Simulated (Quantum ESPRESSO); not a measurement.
# Angle-resolved view of the (111) face of bcc Li (12-atom slab), part 2 of 8

How far below the vacuum do the levels of the (111) face of bcc Li (12-atom slab) lie, and where along the normal do they sit?

Quantum ESPRESSO 7.5; DFT, LDA, plane waves, ultrasoft GBRV pseudopotentials, scalar-relativistic.

So far. Step 2 (The crystal that the slab is cut from: self-consistent …): The run ends at a pressure of -1.56 GPa.

### Step 3. The crystal that the slab is cut from: levels for the DOS

The levels for the density of states are solved on the fixed potential, without another SCF cycle.

nscf.in reads:

```
&control
  calculation = 'nscf'
  prefix = 'pes'
  outdir = './tmp'
  pseudo_dir = './pp'
  verbosity = 'high'
/
&system
  ibrav = 0
  nat = 1
  ntyp = 1
  ecutwfc = 40.0
  ecutrho = 200.0
  occupations = 'smearing'
  nbnd = 14
  smearing = 'fd'
  degauss = 0.00367
/
&electrons
  conv_thr = 1e-09
  mixing_beta = 0.5
  electron_maxstep = 120
  diago_full_acc = .true.
/
ATOMIC_SPECIES
Li 6.9400 li_lda_v1.4.uspp.F.UPF
CELL_PARAMETERS angstrom
 -1.754650000 1.754650000 1.754650000
 1.754650000 -1.754650000 1.754650000
 1.754650000 1.754650000 -1.754650000
ATOMIC_POSITIONS crystal
Li 0.000000000 0.000000000 0.000000000
K_POINTS automatic
20 20 20 0 0 0
```

The run is started by

```bash
$ OMP_NUM_THREADS=1 mpirun -n 8 pw.x -nk 8 -in nscf.in > nscf.out
```

The program printed:

```text
[banner, memory and clock lines left out]
Program PWSCF v.7.5 starts

          URL

     Atomic positions and unit cell read from directory:
     ./tmp/pes.save/

     Message from routine setup:
     using ibrav=0 with symmetry is DISCOURAGED, use correct ibrav instead

     G-vector sticks info

     bravais-lattice index     =            0
     lattice parameter (alat)  =       5.7431  a.u.
     unit-cell volume          =     145.8237 (a.u.)^3
     number of atoms/cell      =            1
     number of atomic types    =            1
     number of electrons       =         3.00
     number of Kohn-Sham states=           14
     kinetic-energy cutoff     =      40.0000  Ry
     charge density cutoff     =     200.0000  Ry
     Exchange-correlation=  SLA  PZ   NOGX NOGC
                           (   1   1   0   0   0   0   0)

     celldm(1)=   5.743148  celldm(2)=   0.000000  celldm(3)=   0.000000
     celldm(4)=   0.000000  celldm(5)=   0.000000  celldm(6)=   0.000000

     crystal axes: (cart. coord. in units of alat)
               a(1) = (  -0.577350   0.577350   0.577350 )
               a(2) = (   0.577350  -0.577350   0.577350 )
               a(3) = (   0.577350   0.577350  -0.577350 )

     reciprocal axes: (cart. coord. in units 2 pi/alat)
               b(1) = ( -0.000000  0.866025  0.866025 )
               b(2) = (  0.866025 -0.000000  0.866025 )
               b(3) = (  0.866025  0.866025  0.000000 )

     PseudoPot. # 1 for Li read from file:
     ./pp/li_lda_v1.4.uspp.F.UPF
     Pseudo is Ultrasoft, Zval =  3.0
     Generated by new atomic code, or converted to UPF format
     Using radial grid of  751 points,  5 beta functions with:
                l(1) =   0
                l(2) =   0
                l(3) =   0
                l(4) =   1
                l(5) =   1
     Q(r) pseudized with 10 coefficients,  rinner =    1.150   1.150   1.150

     atomic species   valence    mass     pseudopotential
     Li                3.00     6.94000     Li( 1.00)

     48 Sym. Ops., with inversion, found

                                    s                        frac. trans.

      isym =  1     identity

 cryst.   s( 1) = (     1          0          0      )
                  (     0          1          0      )
                  (     0          0          1      )

 cart.    s( 1) = (  1.0000000  0.0000000  0.0000000 )
                  (  0.0000000  1.0000000 -0.0000000 )
                  ( -0.0000000 -0.0000000  1.0000000 )

      isym =  2     180 deg rotation - cart. axis [0,0,1]

 cryst.   s( 2) = (     0          1          0      )
                  (     1          0          0      )
                  (    -1         -1         -1      )

 cart.    s( 2) = ( -1.0000000 -0.0000000  0.0000000 )
                  ( -0.0000000 -1.0000000 -0.0000000 )
                  (  0.0000000  0.0000000  1.0000000 )

      isym =  3     180 deg rotation - cart. axis [0,1,0]

 cryst.   s( 3) = (     0          0          1      )
                  (    -1         -1         -1      )
                  (     1          0          0      )

 cart.    s( 3) = ( -1.0000000  0.0000000 -0.0000000 )
                  ( -0.0000000  1.0000000  0.0000000 )
                  (  0.0000000 -0.0000000 -1.0000000 )

      isym =  4     180 deg rotation - cart. axis [1,0,0]

 cryst.   s( 4) = (    -1         -1         -1      )
                  (     0          0          1      )
                  (     0          1          0      )

 cart.    s( 4) = (  1.0000000 -0.0000000 -0.0000000 )
                  (  0.0000000 -1.0000000  0.0000000 )
                  ( -0.0000000  0.0000000 -1.0000000 )

      isym =  5     180 deg rotation - cart. axis [1,1,0]

 cryst.   s( 5) = (    -1          0          0      )
[...]
cart.    s( 5) = (  0.0000000  1.0000000 -0.0000000 )
[...]
isym =  6     180 deg rotation - cart. axis [1,-1,0]

 cryst.   s( 6) = (     0         -1          0      )
[...]
cart.    s( 6) = ( -0.0000000 -1.0000000 -0.0000000 )
[...]
isym =  7      90 deg rotation - cart. axis [0,0,-1]

 cryst.   s( 7) = (     1          1          1      )
[...]
cart.    s( 7) = ( -0.0000000  1.0000000  0.0000000 )
[...]
isym =  8      90 deg rotation - cart. axis [0,0,1]

 cryst.   s( 8) = (     0          0         -1      )
[...]
cart.    s( 8) = (  0.0000000 -1.0000000  0.0000000 )
[...]
isym =  9     180 deg rotation - cart. axis [1,0,1]

 cryst.   s( 9) = (    -1          0          0      )
[...]
cart.    s( 9) = (  0.0000000 -0.0000000  1.0000000 )
[...]
isym = 10     180 deg rotation - cart. axis [-1,0,1]

 cryst.   s(10) = (     0          0         -1      )
[...]
cart.    s(10) = (  0.0000000 -0.0000000 -1.0000000 )
[...]
isym = 11      90 deg rotation - cart. axis [0,1,0]

 cryst.   s(11) = (     1          1          1      )
[...]
cart.    s(11) = ( -0.0000000  0.0000000  1.0000000 )
[...]
isym = 12      90 deg rotation - cart. axis [0,-1,0]

 cryst.   s(12) = (     0         -1          0      )
[...]
cart.    s(12) = (  0.0000000  0.0000000 -1.0000000 )
[...]
isym = 13     180 deg rotation - cart. axis [0,1,1]

 cryst.   s(13) = (     1          1          1      )
[...]
cart.    s(13) = ( -1.0000000  0.0000000  0.0000000 )
[...]
isym = 14     180 deg rotation - cart. axis [0,1,-1]

 cryst.   s(14) = (    -1          0          0      )
[...]
cart.    s(14) = ( -1.0000000  0.0000000 -0.0000000 )
[...]
isym = 15      90 deg rotation - cart. axis [-1,0,0]

 cryst.   s(15) = (     0         -1          0      )
[...]
cart.    s(15) = (  1.0000000 -0.0000000  0.0000000 )
[...]
isym = 16      90 deg rotation - cart. axis [1,0,0]

 cryst.   s(16) = (     0          0         -1      )
[...]
cart.    s(16) = (  1.0000000  0.0000000 -0.0000000 )
[...]
isym = 17     120 deg rotation - cart. axis [-1,-1,-1]

 cryst.   s(17) = (     0          0          1      )
[...]
cart.    s(17) = ( -0.0000000  1.0000000  0.0000000 )
[...]
isym = 18     120 deg rotation - cart. axis [-1,1,1]

 cryst.   s(18) = (     1          0          0      )
[...]
occupation numbers
     1.0000   1.0000   0.0000   0.0000   0.0000   0.0000   0.0000   0.0000
     0.0000   0.0000   0.0000   0.0000   0.0000   0.0000

          k = 0.2165 0.2165 0.0000 (   623 PWs)   bands (ev):

   -45.0959  -1.6593   8.8977  11.7349  12.9391  15.2829  16.5806  19.4988
    22.4146  24.7696  27.1101  27.5708  27.6609  31.6963

     occupation numbers
     1.0000   1.0000   0.0000   0.0000   0.0000   0.0000   0.0000   0.0000
     0.0000   0.0000   0.0000   0.0000   0.0000   0.0000

          k = 0.2598 0.2598 0.0000 (   622 PWs)   bands (ev):

   -45.0933  -1.1641   7.4678  11.2546  12.5724  14.7388  16.6187  19.9793
    23.3551  26.5422  26.9999  28.8673  29.4567  30.0738

     occupation numbers
     1.0000   1.0000   0.0000   0.0000   0.0000   0.0000   0.0000   0.0000
     0.0000   0.0000   0.0000   0.0000   0.0000   0.0000

          k = 0.3031 0.3031 0.0000 (   626 PWs)   bands (ev):

   -45.0910  -0.5929   6.1504  10.8733  12.2656  14.3150  16.7163  20.5884
    24.1561  26.6154  28.4246  28.4407  30.9412  31.4664

     occupation numbers
     1.0000   1.0000   0.0000   0.0000   0.0000   0.0000   0.0000   0.0000
     0.0000   0.0000   0.0000   0.0000   0.0000   0.0000

          k = 0.3464 0.3464 0.0000 (   622 PWs)   bands (ev):

[...]
occupation numbers
[...]
k = 0.3897 0.3897 0.0000 (   622 PWs)   bands (ev):

[...]
occupation numbers
[...]
k =-0.4330-0.4330 0.0000 (   630 PWs)   bands (ev):

[...]
occupation numbers
[...]
k = 0.0866 0.0433 0.0433 (   621 PWs)   bands (ev):

[...]
occupation numbers
[...]
k = 0.1299 0.0866 0.0433 (   628 PWs)   bands (ev):

[...]
occupation numbers
[...]
k = 0.1732 0.1299 0.0433 (   625 PWs)   bands (ev):

[...]
occupation numbers
[...]
k = 0.2165 0.1732 0.0433 (   624 PWs)   bands (ev):

[...]
occupation numbers
[...]
k = 0.2598 0.2165 0.0433 (   624 PWs)   bands (ev):

[...]
occupation numbers
[...]
k = 0.3031 0.2598 0.0433 (   622 PWs)   bands (ev):

[...]
k =-0.0000-0.0000 0.0866 (   623 PWs)   bands (ev):

[...]
k = 0.0000-0.0433 0.1299 (   629 PWs)   bands (ev):

[...]
k =-0.0000-0.0866 0.1732 (   627 PWs)   bands (ev):

[...]
k = 0.0433-0.0433 0.1732 (   631 PWs)   bands (ev):

[...]
k = 0.0000-0.1299 0.2165 (   625 PWs)   bands (ev):

[...]
k = 0.0433-0.0866 0.2165 (   625 PWs)   bands (ev):

[...]
k = 0.0000-0.1732 0.2598 (   625 PWs)   bands (ev):

[...]
k = 0.0433-0.1299 0.2598 (   623 PWs)   bands (ev):

[...]
k = 0.0866-0.0866 0.2598 (   626 PWs)   bands (ev):

[...]
k =-0.0000-0.2165 0.3031 (   620 PWs)   bands (ev):

[...]
k = 0.0433-0.1732 0.3031 (   620 PWs)   bands (ev):

[...]
k = 0.0866-0.1299 0.3031 (   620 PWs)   bands (ev):

[...]
k = 0.0000-0.2598 0.3464 (   625 PWs)   bands (ev):

[...]
k = 0.0433-0.2165 0.3464 (   626 PWs)   bands (ev):

[...]
k = 0.0866-0.1732 0.3464 (   622 PWs)   bands (ev):

[...]
k = 0.1299-0.1299 0.3464 (   622 PWs)   bands (ev):

[...]
k = 0.0000-0.3031 0.3897 (   628 PWs)   bands (ev):

[...]
k = 0.0433-0.2598 0.3897 (   628 PWs)   bands (ev):

[...]
k = 0.0866-0.2165 0.3897 (   623 PWs)   bands (ev):

[...]
k =-0.8660-0.3897-0.3897 (   624 PWs)   bands (ev):

[...]
k =-0.8227-0.3464-0.3897 (   621 PWs)   bands (ev):

[...]
k =-0.7794-0.3031-0.3897 (   621 PWs)   bands (ev):

[...]
k =-0.7361-0.2598-0.3897 (   620 PWs)   bands (ev):

[...]
k =-0.6928-0.2165-0.3897 (   620 PWs)   bands (ev):

[...]
k =-0.7794-0.3464-0.3464 (   620 PWs)   bands (ev):

[...]
k =-0.7361-0.3031-0.3464 (   618 PWs)   bands (ev):

[...]
k =-0.6928-0.2598-0.3464 (   617 PWs)   bands (ev):

[...]
k =-0.6495-0.2165-0.3464 (   617 PWs)   bands (ev):

[...]
k =-0.6928-0.3031-0.3031 (   615 PWs)   bands (ev):

[...]
k =-0.6495-0.2598-0.3031 (   617 PWs)   bands (ev):

[...]
k =-0.6062-0.2598-0.2598 (   616 PWs)   bands (ev):

[...]
k = 0.4330 0.3897 0.2165 (   620 PWs)   bands (ev):

[...]
k =-0.0000-0.0433 0.2165 (   623 PWs)   bands (ev):

[...]
k = 0.3464 0.2598 0.2598 (   623 PWs)   bands (ev):

[...]
k = 0.3897 0.3031 0.2598 (   620 PWs)   bands (ev):

[...]
k = 0.4330 0.3464 0.2598 (   626 PWs)   bands (ev):

[...]
k = 0.4763 0.3897 0.2598 (   620 PWs)   bands (ev):

[...]
k = 0.4330 0.3031 0.3031 (   623 PWs)   bands (ev):

[...]
k = 0.4763 0.3464 0.3031 (   622 PWs)   bands (ev):

[...]
k = 0.5196 0.3464 0.3464 (   625 PWs)   bands (ev):

[...]
k =-0.0000-0.1732 0.3464 (   616 PWs)   bands (ev):

[...]
k = 0.0000-0.2598 0.4330 (   626 PWs)   bands (ev):

[...]
k = 0.0433-0.2165 0.4330 (   622 PWs)   bands (ev):

[...]
occupation numbers
[...]
k = 0.0866-0.1732 0.4330 (   624 PWs)   bands (ev):

[...]
occupation numbers
[...]
k = 0.1299-0.1299 0.4330 (   621 PWs)   bands (ev):

[...]
occupation numbers
[...]
k = 0.0000-0.3031 0.4763 (   622 PWs)   bands (ev):

[...]
occupation numbers
[...]
k = 0.0433-0.2598 0.4763 (   624 PWs)   bands (ev):

   -45.0867   0.6909   4.6582   8.9253  11.9431  15.4167  16.4236  19.8837
    22.0109  28.4842  30.0333  30.5853  33.9555  35.1145

     occupation numbers
     1.0000   0.2614   0.0000   0.0000   0.0000   0.0000   0.0000   0.0000
     0.0000   0.0000   0.0000   0.0000   0.0000   0.0000

          k = 0.0866-0.2165 0.4763 (   621 PWs)   bands (ev):

   -45.0866   0.5884   5.2089   8.2467  12.1524  14.9078  17.2084  19.7596
    21.9461  27.2356  30.3103  30.8137  33.7814  35.4930

     occupation numbers
     1.0000   0.7341   0.0000   0.0000   0.0000   0.0000   0.0000   0.0000
     0.0000   0.0000   0.0000   0.0000   0.0000   0.0000

          k = 0.1299-0.1732 0.4763 (   623 PWs)   bands (ev):

   -45.0866   0.5337   5.6806   7.6766  12.3683  14.5430  17.5284  20.0781
    21.8747  26.2516  30.4439  31.2397  32.9932  36.9116

     occupation numbers
     1.0000   0.8919   0.0000   0.0000   0.0000   0.0000   0.0000   0.0000
     0.0000   0.0000   0.0000   0.0000   0.0000   0.0000

          k =-0.8660-0.3464-0.3464 (   624 PWs)   bands (ev):

   -45.0865   1.1134   3.7882   9.3538  11.8330  15.2672  16.2763  20.5244
    21.9555  29.2288  29.5291  32.2764  33.1381  34.6987

     occupation numbers
     1.0000   0.0001   0.0000   0.0000   0.0000   0.0000   0.0000   0.0000
     0.0000   0.0000   0.0000   0.0000   0.0000   0.0000

          k =-0.8227-0.3031-0.3464
```

Wall time 5.2 s (8 MPI ranks of Arm Neoverse N1, shared host).

This step gave:

```
Fermi energy : 0.6391 eV
```

(Part 2 of 8 ends here.)

[Logs are printed without paths, hosts, clocks, repeated set-up lines and the standing remarks that a program may print on its own settings, such as how far it seeks lower states.]

[Hosts, paths, dates, database ids (printed as entryN), source tags and the programs' standing remarks are cut or masked in the printed files.]

[Maps of the electrostatic potential energy from the unnamed code leave out the sawtooth potential of an applied field or a dipole correction, so their vacuum need not be flat; work functions include it.]
